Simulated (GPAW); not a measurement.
**Cost against accuracy in the optics of ScBPd3**

How far do the settings move the optical read-outs of ScBPd3?

Main program and level: GPAW 26.7.0; DFT, RPBE, plane-wave PAW (GPAW data sets), scalar-relativistic, RPA, optical limit.

Report form: the programs' logs are mostly left out.

## (1) Starting point

Symmetry: Pm-3m, No. 221, cubic system. The conventional cell has a = 4.235 Å, b = 4.235 Å, c = 4.235 Å, α = 90.00°, β = 90.00°, γ = 90.00°. Nearest to Pd lie 2 B at 2.12 Å and 8 Pd at 2.99 Å and 4 Sc at 2.99 Å. Sc has 12 Pd at 2.99 Å nearest. Nearest to B lie 6 Pd at 2.12 Å. Farther neighbours are not listed.

## (2) Ground state

First the ground state: is it a metal or has it a gap?

This step: DFT, RPBE, plane-wave PAW (GPAW data sets), scalar-relativistic, ground state (GPAW 26.7.0).

Contents of gs.py:

```python
from ase import Atoms
from ase.dft.bandgap import bandgap
from gpaw import GPAW, PW, FermiDirac

atoms = Atoms(['Pd', 'Pd', 'Pd', 'Sc', 'B'],
              cell=[[4.23495700, 0.00000000, 0.00000000],
                    [0.00000000, 4.23495700, 0.00000000],
                    [0.00000000, 0.00000000, 4.23495700]],
              scaled_positions=[[0.50000000, 0.00000000, 0.50000000],
                                [0.50000000, 0.50000000, 0.00000000],
                                [0.00000000, 0.50000000, 0.50000000],
                                [0.00000000, 0.00000000, 0.00000000],
                                [0.50000000, 0.50000000, 0.50000000]],
              pbc=[True, True, True])
atoms.calc = GPAW(mode=PW(500), xc='RPBE', kpts={'size': (5, 5, 5), 'gamma': True},
                  occupations=FermiDirac(0.05), maxiter=150, txt='gs.txt')
print('energy (eV)', atoms.get_potential_energy())
print('Fermi level (eV)', atoms.calc.get_fermi_level())
print('valence electrons', atoms.calc.get_number_of_electrons())
print('gap (eV)', bandgap(atoms.calc, output=None)[0])
print('direct gap (eV)', bandgap(atoms.calc, direct=True, output=None)[0])
atoms.calc.write('gs.gpw')
```

On the command line:

```console
> OMP_NUM_THREADS=1 python gs.py
```

Run time: 28 s. Hardware: 1 thread of Arm Neoverse V1, shared host; peak memory 0.2 GiB.

This step gave:

- energy: -23.04 eV
- Fermi energy: 9.008 eV
- electrons: 62

There are states at the Fermi level within the smearing, so the occupations stay smeared and the carriers get a Drude term.

## (3) Bands for the response

The response needs many more empty bands than the density does.

This step: DFT, RPBE, plane-wave PAW (GPAW data sets), scalar-relativistic, bands at fixed density (GPAW 26.7.0).

Contents of nscf.py:

```python
from ase.dft.bandgap import bandgap
from gpaw import GPAW, FermiDirac

calc = GPAW('gs.gpw').fixed_density(kpts={'size': (8, 8, 8), 'gamma': True}, nbands=64, convergence={'bands': 58},
                                    occupations=FermiDirac(0.05), txt='nscf.txt')
print('gap (eV)', bandgap(calc, output=None)[0])
print('direct gap (eV)', bandgap(calc, direct=True, output=None)[0])
print('top band over the Fermi level (eV)', min(calc.get_eigenvalues(kpt=k)[57] for k in range(len(calc.get_ibz_k_points()))) - calc.get_fermi_level())
calc.write('full.gpw', mode='all')
```

On the command line:

```console
> OMP_NUM_THREADS=1 python nscf.py
```

The job ended after 3.8 min (1 thread; peak memory 0.29 GiB).

## (4) Dielectric function, RPA

Local fields let the induced charge screen the field inside the cell, which as a rule lowers ε, most along directions where the density is uneven.

This step: DFT, RPBE, plane-wave PAW (GPAW data sets), scalar-relativistic, RPA, optical limit (GPAW 26.7.0).

Contents of df.py:

```python
from gpaw.response.df import DielectricFunction

df = DielectricFunction('full.gpw', frequencies={'type': 'nonlinear', 'domega0': 0.03, 'omega2': 8},
                        ecut=50,
                        eta=0.05,
                        nbands=58,
                        rate=0.05,
                        txt='df.txt')
for direction in ['x']:
    df.get_dielectric_function(xc='RPA', direction=direction, filename=f'df_{direction}.csv')
```

On the command line:

```console
> OMP_NUM_THREADS=1 python df.py
```

Elapsed: 26 s, on 1 thread; peak memory 0.38 GiB.

Sum at mesh points, not converged in k. Im ε, E ∥ x against photon energy; read off at these points:

photon energy (eV), Im ε, E ∥ x and a bar:
```
        1         14 #################
        2         25 ##############################
        3         13 ###############
        4         10 ############
        5          5 #####
        6          5 ######
        7          3 ##
        8          2 ##
        9          3 ##
       10          3 ###
       11          2 ##
       12          1 #
       13          1 
       14          1 #
       15          1 
       16          1 
       17          1 
       18          1 
       19          1
```

The Im ε, E ∥ x has a distinct peak at 2.02 eV. 

## (5) Tetrahedron sum

Tetrahedron integration interpolates energies linearly between mesh points.

df.py: that of step 4 with these lines changed.

```diff
@@ -6,2 +6,3 @@
                         nbands=58,
+                        integrationmode='tetrahedron integration',
                         rate=0.05,
```

On the command line:

```console
> OMP_NUM_THREADS=1 python df.py
```

Elapsed: 31 s, on 1 thread; peak memory 0.39 GiB.

The tetrahedron sum gives smoother curves; where it departs from the point sum, at least one of the two isn't converged on this mesh.

The runs together. Im ε against photon energy; read off at these points:

```tsv
photon energy (eV)	base run	tetrahedron sum
0.50	76.7	96.0
1.00	14.3	17.1
1.50	8.10	10.5
1.88	20.2	20.0
2.00	24.8	18.9
2.50	9.77	12.6
3.00	12.5	11.7
3.50	9.03	8.71
4.00	10.1	8.47
4.50	8.67	8.09
5.00	4.51	5.52
5.50	4.56	4.97
6.00	5.29	5.33
6.50	5.33	5.11
7.00	2.71	3.19
7.50	2.77	2.88
8.00	2.29	2.12
8.50	2.84	2.53
9.00	2.64	2.76
9.50	2.62	3.11
10.00	2.89	2.76
10.50	2.52	2.54
11.00	2.13	2.40
11.50	2.03	2.01
12.00	1.47	1.65
12.50	1.77	1.62
13.00	0.838	1.06
13.50	0.832	0.906
14.00	1.31	1.16
14.50	0.840	0.956
15.00	0.883	0.867
15.50	0.690	0.838
16.00	0.983	0.905
16.50	0.989	0.973
17.00	1.10	1.14
17.50	1.22	1.14
18.00	0.976	1.04
18.50	1.15	1.04
19.00	0.970	0.987
19.50	0.844	0.820
```

## (6) ALDA kernel

ALDA on top of RPA lets exchange and correlation respond too.

This step: DFT, RPBE, plane-wave PAW (GPAW data sets), scalar-relativistic, linear-response TDDFT with the ALDA kernel, optical limit (GPAW 26.7.0).

Contents of df.py:

```python
from gpaw.response.df import DielectricFunction

df = DielectricFunction('full.gpw', frequencies={'type': 'nonlinear', 'domega0': 0.03, 'omega2': 8},
                        ecut=50,
                        eta=0.05,
                        nbands=58,
                        rate=0.05,
                        txt='df.txt')
for direction in ['x']:
    df.get_dielectric_function(xc='ALDA', direction=direction, filename=f'df_{direction}.csv')
```

On the command line:

```console
> OMP_NUM_THREADS=1 python df.py
```

Elapsed: 30 s, on 1 thread; peak memory 0.7 GiB.

The runs together. Table of Im ε by photon energy; read off at these points:

```tsv
photon energy (eV)	base run	ALDA kernel
0.5	76.7	76.5
1.0	14.3	14.3
1.5	8.10	8.12
2.0	24.8	25.1
2.5	9.77	9.83
3.0	12.5	12.7
3.5	9.03	9.13
4.0	10.1	10.2
4.5	8.67	8.84
5.0	4.51	4.61
5.5	4.56	4.65
6.0	5.29	5.30
6.5	5.33	5.32
7.0	2.71	2.69
7.5	2.77	2.76
8.0	2.29	2.29
8.5	2.84	2.83
9.0	2.64	2.64
9.5	2.62	2.60
10.0	2.89	2.86
10.5	2.52	2.50
11.0	2.13	2.11
11.5	2.03	2.02
12.0	1.47	1.48
12.5	1.77	1.76
13.0	0.838	0.840
13.5	0.832	0.836
14.0	1.31	1.31
14.5	0.840	0.838
15.0	0.883	0.897
15.5	0.690	0.706
16.0	0.983	1.01
16.5	0.989	1.02
17.0	1.10	1.13
17.5	1.22	1.27
18.0	0.976	0.985
18.5	1.15	1.17
19.0	0.970	0.999
19.5	0.844	0.865
```

The Im ε (base run) has a distinct peak at 2.02 eV. 

## (7) Coarser mesh, 4×4×4

A change of the response mesh tests the sum over the zone.

This step: DFT, RPBE, plane-wave PAW (GPAW data sets), scalar-relativistic, bands at fixed density (GPAW 26.7.0).

nscf.py: that of step 3 with these lines changed.

```diff
@@ -3,3 +3,3 @@
 
-calc = GPAW('gs.gpw').fixed_density(kpts={'size': (8, 8, 8), 'gamma': True}, nbands=64, convergence={'bands': 58},
+calc = GPAW('gs.gpw').fixed_density(kpts={'size': (4, 4, 4), 'gamma': True}, nbands=64, convergence={'bands': 58},
                                     occupations=FermiDirac(0.05), txt='nscf.txt')
```

On the command line:

```console
> OMP_NUM_THREADS=1 python nscf.py
```

Elapsed: 67 s, on 1 thread; peak memory 0.22 GiB.

## (8) Dielectric function on the coarser mesh, 4×4×4

This step: DFT, RPBE, plane-wave PAW (GPAW data sets), scalar-relativistic, RPA, optical limit (GPAW 26.7.0).

df.py: that of step 6 with these lines changed.

```diff
@@ -9,2 +9,2 @@
 for direction in ['x']:
-    df.get_dielectric_function(xc='ALDA', direction=direction, filename=f'df_{direction}.csv')
+    df.get_dielectric_function(xc='RPA', direction=direction, filename=f'df_{direction}.csv')
```

On the command line:

```console
> OMP_NUM_THREADS=1 python df.py
```

It took 10 s on 1 thread; peak memory 0.37 GiB.

The sum runs over mesh points 0.37 Å⁻¹ apart with no interpolation, so peaks are partly noise of the mesh, and the Drude plasma energy, a sum over the Fermi surface, isn't converged.

The Im ε has structure finer than the step of the table below, so its rows give means over 1 eV, whole bins alone (the curve runs from 0.305 to 19.8 eV). Peaks (eV: height): base run 2.0: 25.4; dielectric function on the coarser mesh, 4×4×4 0.4: 226, 1.8: 39.8.

The runs together. Table of Im ε by photon energy; means over each step:

```tsv
photon energy (eV)	base run	dielectric function on the coarser mesh, 4×4×4
1	21.3	20.9
2	16.0	15.6
3	10.3	10.6
4	8.78	9.22
5	5.71	6.16
6	5.31	5.51
7	3.45	3.77
8	2.29	2.17
9	2.78	2.72
10	2.83	3.28
11	2.37	2.16
12	1.67	1.68
13	1.02	0.896
14	1.08	1.26
15	0.856	0.942
16	0.872	0.895
17	1.07	1.00
18	1.08	1.06
19	0.967	0.989
```

## (9) What came out

**Reading.** The carriers' damping of 0.05 eV is typed, not computed; it shapes the response at the lowest energies. The curves end at 20 eV, about where the summed bands run out. In this version of GPAW the matrix elements of the optical limit are incomplete, which can lower ε − 1 by up to a tenth where first-row anions or d states rule, and shift it by more in d metals. GPAW's carrier term has the form −ωp²/(ω + i·rate)², which damps like twice the rate and fails at low energy, so the curves leave the lowest energies out. In the base run the sum runs over mesh points 0.19 Å⁻¹ apart with no interpolation, so peaks are partly noise of the mesh, and the Drude plasma energy, a sum over the Fermi surface, isn't converged.

[Machine, clock and banner lines and Python warnings are left out of the logs.]

[Logs are printed without paths, hosts, clocks, repeated set-up lines and the standing remarks that a program may print on its own settings, such as how far it seeks lower states.]

[Hosts, paths, dates, database ids (printed as entryN), source tags and the programs' standing remarks are cut or masked in the printed files.]
